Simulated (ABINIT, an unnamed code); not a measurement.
An input for the unnamed code (Ca2H6Ru (Fm-3m)):

```yaml
crystal:
  lattice:
    - [0.0, 3.59668606, 3.59668606]
    - [3.59668606, 0.0, 3.59668606]
    - [3.59668606, 3.59668606, 0.0]
  atoms:
    - { symbol: Ca, position: [0.75, 0.75, 0.75] }
    - { symbol: Ca, position: [0.25, 0.25, 0.25] }
    - { symbol: H, position: [0.76290069, 0.76290069, 0.23709931] }
    - { symbol: H, position: [0.23709931, 0.76290069, 0.23709931] }
    - { symbol: H, position: [0.76290069, 0.23709931, 0.23709931] }
    - { symbol: H, position: [0.23709931, 0.23709931, 0.76290069] }
    - { symbol: H, position: [0.76290069, 0.23709931, 0.76290069] }
    - { symbol: H, position: [0.23709931, 0.76290069, 0.76290069] }
    - { symbol: Ru, position: [0.0, 0.0, 0.0] }
kpoints:
  mp_grid: { grid: [6, 6, 6] }
hamiltonian:
  xc: lda
scf:
  occupations: { method: fixed }
dielectric: {}
```

```sh
dft run input.yaml --threads 4 --pin off --max-ram 7372MiB --backend cpu --events-out ev --progress --plain --runs-dir out
```

Question: How long will it take on 4 threads of Arm Neoverse V1, shared host, and how much memory?

It took 23 s; on shared hardware allow 11 s to 46 s. Peak host memory was 0.63 GiB.

[Paths, hosts, dates, memory and timing lines, banners, echoed tables and standing remarks are left out of the program output.]

[Logs are printed without paths, hosts, clocks, repeated set-up lines and the standing remarks that a program may print on its own settings, such as how far it seeks lower states.]

[Runs of the session that timed out or met a known fault of the program may be left out.]

[Hosts, paths, dates, database ids (printed as entryN), source tags and the programs' standing remarks are cut or masked in the printed files.]

[G0W0 gaps are taken among the corrected bands and points alone; a level outside them can change the order at an edge.]

[Where the unnamed code stands beside ABINIT at settings called matched, ABINIT's density can come from a denser mesh and the files from another edition; pairs whose starting gaps differed by over 0.03 eV were left out, so agreement reads better than it is.]
